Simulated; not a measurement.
# NiSe (model structure) sheet: optical absorption, part 2 of 2

A sheet has no bulk dielectric constant, so the results for NiSe (model structure) are given per area. The cell was made here by substitution or stacking, whether or not such a phase is known.

DFT, PBE, plane-wave PAW, default files, scalar-relativistic, independent-particle optical response without local fields.

So far: The structure; Relaxation.

## Step 3: Ground state and bands

First the ground state: is it a metal or has it a gap?

This step: DFT, PBE, plane-wave PAW, default files, scalar-relativistic, ground state.

The cell differs from the one that the last finished run ended in (c 30.527 → 18.230 Å).

Contents of input.yaml:

```yaml
crystal:
  lattice:
    - [3.7399210939, -6.0e-09, 0.0]
    - [1.8699605521, 3.2388666725, 0.0]
    - [0.0, 0.0, 18.23]
  atoms:
    - { symbol: Se, position: [0.0, 0.0, 0.4113515604] }
    - { symbol: Se, position: [0.6666666667, 0.6666666667, 0.5886484396] }
    - { symbol: Ni, position: [0.0, 0.0, 0.5403060713], spin: 1.0 }
    - { symbol: Ni, position: [0.6666666667, 0.6666666667, 0.4596939287], spin: 1.0 }
magnetization:
  spin_polarized: true
kpoints:
  mp_grid: { grid: [8, 8, 1] }
  band_path:
    path:
      - [0.0, 0.0, 0.0]
      - [0.0, -0.5, 0.0]
      - [0.33333333, -0.33333333, 0.0]
      - [0.0, 0.0, 0.0]
    npoints: 20
scf:
  occupations: { method: fermi_dirac, width: 0.05 }
  n_extra_bands: 9
hamiltonian:
  xc: pbe
  pseudopotentials: { kind: paw }
output:
  forces: true
  stress: true
  populations: true
  write_bands: true
  write_density: true
  write_potential: true
  elf: true
  volumetric_format: npy
```

Command:

```
$ dft run input.yaml --threads 4 --pin off --max-ram 8192MiB --backend cpu --events-out ev --progress --plain --runs-dir out
```

Numbers of over 12 decimals in the logs are rounded to 6 here.

What it wrote:

```text
[...]
Crystal: 4 atoms, lattice volume = 220.822 Å³
Basis set: ecut = 420 eV, 4345 PW (Γ), exchange–correlation on 50×50×250 points (8 copies of the dense FFT grid, shifted against one another)
Bands: 43, of which v1, the nominal top of the filled ones, is band 34 counted from 1 (33 counted from 0)
Symmetry: 12 space group operations
[...]
k-points: 10 of 64
[...]
Starting moments: Σ|m| = 2 μB on 2 of 4 sites
[...]
SCF iter  12: F=-22618.678189 eV  HF=-22618.678189 eV  |F-HF|=1.20e-10  |Δ(HF+E_count)|=   3.59e-9  Δρ=1.16e-7 (↑1.16e-7 ↓8.98e-8)  dr2=5.18e-11  dr2_m=1.66e-11  M=0.000 μB ∫|m|=0.000 μB  ethr=1.00e-12  ⟨swp⟩=13.4  Hψ=5894  notcnv=0
SCF 1 converged in 12 iterations: F = -22618.678189 eV  dr2 = 5.18e-11
[...]
NSCF: frozen V_eff on 61 k-points
SCF converged after 12 iterations
Magnetization: 0.0000 μB (34.0000 up, 34.0000 down)
Absolute magnetization: 0.0000 μB (∫|ρ↑−ρ↓|, with the PAW one-centre terms)
[...]
Per-site moments (μB) at R_I (Å): [(1.2679952630172092e-6, 0.962018), (1.267995262837519e-6, 0.962018), (1.7765788270191944e-6, 0.962018), (1.7765788267425465e-6, 0.962018)]
Free energy (F): -22618.678189 eV
[...]
Internal energy: -22618.650816 eV  (E = F + TS)
E sigma→0 (E₀):  -22618.664503 eV
Entropy (-TS):   -0.027373 eV (-6.843 meV/atom)
Fermi energy:    0.466749 eV
[...]
--- Forces (eV/Å), atoms counted from 1 ---
  atom   1  Se     0.00000000     0.00000000    -0.03781291
  atom   2  Se     0.00000000    -0.00000000     0.03781291
  atom   3  Ni     0.00000000    -0.00000000    -0.01055793
  atom   4  Ni    -0.00000000     0.00000000     0.01055793
  max |Σ_I F_I| component: 9.25e-18 eV/Å
--- Stress (GPa, compression-positive) ---
        0.015573       0.000000       0.000000
        0.000000       0.015573      -0.000000
        0.000000      -0.000000       0.077461
  P = ⅓ Tr σ = 0.0362 GPa (0.362 kbar)
--- Band table (eV; the first three rows and the last of 20) ---
  k-point 0 ↑: bands = [... 30 lower, -0.8754, 1.0267, 1.3867, 1.3867, 1.8374, 1.8374, 3.5070, 4.6956, ... 5 higher]
  k-point 1 ↑: bands = [... 30 lower, -0.8997, 0.6620, 1.0427, 1.1090, 1.1107, 1.6906, 4.0380, 5.0687, ... 5 higher]
  k-point 2 ↑: bands = [... 30 lower, -0.9705, -0.1267, 0.0631, 0.4685, 0.8844, 1.4330, 4.7522, 5.1251, ... 5 higher]
  k-point 9 ↓: bands = [... 30 lower, -1.0588, -1.0464, -0.8988, -0.2422, 0.1005, 0.6739, 5.5697, 6.4003, ... 5 higher]
--- Löwdin populations: 4 sites ---
  site symbol       q [e]    m [muB]
     0     Se     16.2895     0.0000
     1     Se     16.2895     0.0000
     2     Ni     17.4535     0.0000
     3     Ni     17.4535     0.0000
  spilling = 0.007559 (of n_electrons = 68.000000)
```

Wall time 12 s (4 threads of Arm Neoverse V1, shared host); peak memory 0.85 GiB.

Reading the cycles: dr2 is the Hartree energy of the density residual (eV), the measure of convergence; HF is the Harris–Foulkes estimate of the energy, which meets the free energy F at convergence.

This step gave:

```
free energy         : -22618.6782 eV
Fermi energy        : 0.4667 eV
electrons           : 68
symmetry operations : 12
gap on the path     : 0 eV
```

There are states at the Fermi level within the smearing, so the occupations stay smeared and the carriers get a Drude term. The cell is left with forces up to 0.04 eV/Å after its relaxation.

Both spins together. The electronic bands at the labelled points (eV, zero at the Fermi level; # counts the bands kept):

| point | #23 | #24 | #25 | #26 | #27 | #28 | #29 | #30 |
| --- | --- | --- | --- | --- | --- | --- | --- | --- |
| Γ | 0.56 | 0.56 | 0.92 | 0.92 | 0.92 | 0.92 | 1.37 | 1.37 |
| halfway | -0.59 | -0.59 | -0.40 | -0.40 | 0.00 | 0.00 | 0.42 | 0.42 |
| M | -1.20 | -1.20 | -1.18 | -1.18 | -0.96 | -0.96 | -0.32 | -0.32 |
| halfway | -1.44 | -1.44 | -1.21 | -1.21 | -0.86 | -0.86 | -0.28 | -0.28 |
| K | -1.48 | -1.48 | -1.48 | -1.48 | -0.53 | -0.53 | -0.53 | -0.53 |
| halfway | -0.82 | -0.82 | -0.57 | -0.57 | -0.30 | -0.30 | 0.26 | 0.26 |
| Γ | 0.56 | 0.56 | 0.92 | 0.92 | 0.92 | 0.92 | 1.37 | 1.37 |

ELF in the ca plane at fractional y = 0.667, with atoms of Se and Ni within 0.2 Å of it. It is the smooth field of the valence electrons, not physical close to the nuclei.

Ten even steps from '0' (0.00) to '9' (0.86), each cell a mean:
```
00000000000000023442212468887520000000000000
00000000000000012223422587799851000000000000
00000000000000001124742673389962000000000000
00000000000000001224532675589852000000000000
00000000000000012322222578899741000000000000
00000000000000135653222346776310000000000000
00000000000000257776422123321000000000000000
00000000000000257776421112210000000000000000
00000000000000146765322234543100000000000000
```
Atoms in or near the plane, at fractional coordinates: Se at (0.59, 0.67), Ni at (0.46, 0.67).

Valence density in the ca plane at fractional y = 0.667, with atoms of Se and Ni within 0.2 Å of it. It is the smooth field of the valence electrons, not physical close to the nuclei.

Ten steps, logarithmic in the rise over the least value, from '0' (0 e/Å³) to '9' (39 e/Å³), each cell a mean:
```
00000000000000000011211112210000000000000000
00000000000000000014641125531000000000000000
00000000000000000027972148951000000000000000
00000000000000000026862137841000000000000000
00000000000000000013421123321000000000000000
00000000000000000011110111110000000000000000
00000000000000000111000010000000000000000000
00000000000000000111000110000000000000000000
00000000000000000111100011000000000000000000
```
Atoms in or near the plane, at fractional coordinates: Se at (0.59, 0.67), Ni at (0.46, 0.67).

## Step 4: Spectrum

The spectrum is a sum over vertical transitions between filled and empty bands at the fixed density, so many empty bands are needed.

This step: DFT, PBE, plane-wave PAW, default files, scalar-relativistic, independent-particle optical response without local fields.

Contents of input.yaml:

```yaml
crystal:
  lattice:
    - [3.7399210939, -6.0e-09, 0.0]
    - [1.8699605521, 3.2388666725, 0.0]
    - [0.0, 0.0, 18.23]
  atoms:
    - { symbol: Se, position: [0.0, 0.0, 0.4113515604] }
    - { symbol: Se, position: [0.6666666667, 0.6666666667, 0.5886484396] }
    - { symbol: Ni, position: [0.0, 0.0, 0.5403060713] }
    - { symbol: Ni, position: [0.6666666667, 0.6666666667, 0.4596939287] }
kpoints:
  mp_grid: { grid: [11, 11, 1] }
scf:
  occupations: { method: fermi_dirac, width: 0.05 }
hamiltonian:
  xc: pbe
  pseudopotentials: { kind: paw }
output:
  optics:
    e_range: [0, 10]
    de: 0.05
    sigma: 0.1
    drude_damping: 0.05
    nscf_kmesh: { grid: [21, 21, 1] }
    bands: { spectra_wanted_up_to: 10 }
```

What it wrote:

```text
[...]
Crystal: 4 atoms, lattice volume = 220.822 Å³
Basis set: ecut = 420 eV, 4345 PW (Γ)
Bands: 41, of which v1, the nominal top of the filled ones, is band 34 counted from 1 (33 counted from 0)
Symmetry: 12 space group operations
[...]
k-points: 16 of 121
[...]
SCF iter   1: F=—  HF=-22618.689273 eV  |F-HF|=—  |Δ(HF+E_count)|=         —  Δρ=6.03e-3  dr2=4.20e-2  ethr=1.77e-3  ⟨swp⟩=9.2  Hψ=3046  notcnv=0  defer=9
[...]
SCF iter  11: F=-22618.677443 eV  HF=-22618.677443 eV  |F-HF|=1.09e-11  |Δ(HF+E_count)|=  3.27e-11  Δρ=4.18e-8  dr2=2.97e-12  ethr=1.00e-12  ⟨swp⟩=11.2  Hψ=2243  notcnv=0
SCF 1 converged in 11 iterations: F = -22618.677443 eV  dr2 = 2.97e-12
[...]
WARN: output.optics: on 4 of the rows wanted, those up to 10.000 eV, the energy-loss function is not bounded in the bands left out, and is left empty along some axis. In full: what the bands over the 67 summed would add to eps1, eps2 and the energy-loss function is held between a lower and an upper bound (10 Lanczos steps). eps1, eps2 and their loss function (loss_summed_bands) are given on every row as the summed ba [...]
SCF converged after 11 iterations
Free energy (F): -22618.677443 eV
[...]
Internal energy: -22618.648170 eV  (E = F + TS)
E sigma→0 (E₀):  -22618.662806 eV
Entropy (-TS):   -0.029273 eV (-7.318 meV/atom)
Fermi energy:    0.452032 eV
[...]
--- Band table (eV; the first three rows and the last of 16) ---
  k-point 0: bands = [... 30 lower, -0.8613, 1.0322, 1.4007, 1.4007, 1.8474, 1.8474, 3.5119, 4.7006, ... 3 higher]
  k-point 1: bands = [... 30 lower, -0.8734, 0.8899, 1.1331, 1.2488, 1.3876, 1.7642, 3.8444, 4.9784, ... 3 higher]
  k-point 2: bands = [... 30 lower, -0.9127, 0.2751, 0.5939, 0.8575, 1.0170, 1.5798, 4.3793, 5.1541, ... 3 higher]
  k-point 15: bands = [... 30 lower, -1.0399, -1.0393, -0.9249, -0.1810, 0.0721, 0.6579, 5.5822, 6.4734, ... 3 higher]
```

Elapsed: 74 s, on 4 threads; peak memory 1.4 GiB.

Read-outs, printed or worked out from the files:

* strongest absorbance peak: 1.585 eV
* peak absorbance: 18.67 %
* bands summed: 67
* spectra valid up to: 16.10 eV
* program's estimate of the k-sum error in Im epsilon: 0.24 %
* electrons in the f-sum: 19.05

The absorbance of the free sheet, E ∥ x or y has structure finer than the step of the table below, so its rows give means over 0.5 eV, whole bins alone (the curve runs from 0.3 to 10 eV). Peaks (eV: height): 0.60: 12.1, 1.60: 18.6, 5.85: 12.5, 8.95: 17.6.

Table of absorbance of the free sheet, E ∥ x or y by photon energy; means over each step:

| photon energy (eV) | absorbance of the free sheet, E ∥ x or y (%) |
| --- | --- |
| 1.0 | 5.19 |
| 1.5 | 12.6 |
| 2.0 | 4.71 |
| 2.5 | 2.78 |
| 3.0 | 1.61 |
| 3.5 | 2.49 |
| 4.0 | 3.57 |
| 4.5 | 4.41 |
| 5.0 | 4.45 |
| 5.5 | 9.16 |
| 6.0 | 10.1 |
| 6.5 | 8.26 |
| 7.0 | 5.81 |
| 7.5 | 6.95 |
| 8.0 | 11.5 |
| 8.5 | 14.8 |
| 9.0 | 16.6 |
| 9.5 | 12.8 |

The Im polarisability per area, E ∥ x or y has structure finer than the step of the table below, so its rows give means over 0.25 eV, whole bins alone (the curve runs from 0.3 to 10 eV). Peaks (eV: height): 0.550: 37.9, 1.550: 22.8.

Table of Im polarisability per area, E ∥ x or y by photon energy; means over each step:

| photon energy (eV) | Im polarisability per area, E ∥ x or y (Å) |
| --- | --- |
| 0.50 | 26.6 |
| 0.75 | 14.5 |
| 1.00 | 8.76 |
| 1.25 | 8.44 |
| 1.50 | 17.8 |
| 1.75 | 11.9 |
| 2.00 | 3.24 |
| 2.25 | 2.54 |
| 2.50 | 1.81 |
| 2.75 | 1.16 |
| 3.00 | 0.838 |
| 3.25 | 0.776 |
| 3.50 | 1.15 |
| 3.75 | 1.36 |
| 4.00 | 1.54 |
| 4.25 | 1.46 |
| 4.50 | 1.73 |
| 4.75 | 1.40 |
| 5.00 | 1.36 |
| 5.25 | 2.06 |
| 5.50 | 3.02 |
| 5.75 | 3.46 |
| 6.00 | 2.89 |
| 6.25 | 2.42 |
| 6.50 | 2.33 |
| 6.75 | 1.55 |
| 7.00 | 1.30 |
| 7.25 | 1.58 |
| 7.50 | 1.49 |
| 7.75 | 1.85 |
| 8.00 | 2.53 |
| 8.25 | 3.14 |
| 8.50 | 3.20 |
| 8.75 | 3.49 |
| 9.00 | 3.66 |
| 9.25 | 2.96 |
| 9.50 | 2.38 |
| 9.75 | 2.19 |

Re polarisability per area, E ∥ x or y against photon energy:

photon energy (eV), Re polarisability per area, E ∥ x or y (Å) and a bar from the least value:
```
      0.5        -17 
      1.0         -7 ###############
      1.5          4 ##############################
      2.0         -8 #############
      2.5         -4 ###################
      3.0         -2 ######################
      3.5          0 #########################
      4.0          0 #########################
      4.5          1 ##########################
      5.0          1 ###########################
      5.5          1 ###########################
      6.0         -1 ########################
      6.5         -1 ########################
      7.0          0 #########################
      7.5          1 ##########################
      8.0          2 ###########################
      8.5          1 ##########################
      9.0         -1 ########################
      9.5         -1 #######################
     10.0         -1 #######################
```

## Step 5: What came out

```
gap on the path           : 0 eV
strongest absorbance peak : 1.59 eV
peak absorbance           : 18.7 %
```

**Reading.** At this level (PBE, independent particles) the NiSe sheet is metallic or nearly so and absorbs 3.6 % of green light at normal incidence. In the base run the highest peak of the absorbance, the carriers’ rise at the lowest energies apart, is 18.7 % of normally incident light, at 1.59 eV (E ∥ x, up to 10 eV). The carriers' damping of 0.05 eV is typed, not computed; it shapes the response at the lowest energies. The run has no spin polarisation. A start with parallel moments lost them; other magnetic orders weren't tried. In the base run the cell is 18.2 Å high, and the in-plane polarisability is (ε − 1) times that height over 4π; a run in another cell uses its own height. The Fermi-Dirac width of 0.05 eV acts as an electron temperature of 580 K in the carriers' term.

[Logs are printed without paths, hosts, clocks, repeated set-up lines and the standing remarks that a program may print on its own settings, such as how far it seeks lower states.]

[Hosts, paths, dates, database ids (printed as entryN), source tags and the programs' standing remarks are cut or masked in the printed files.]
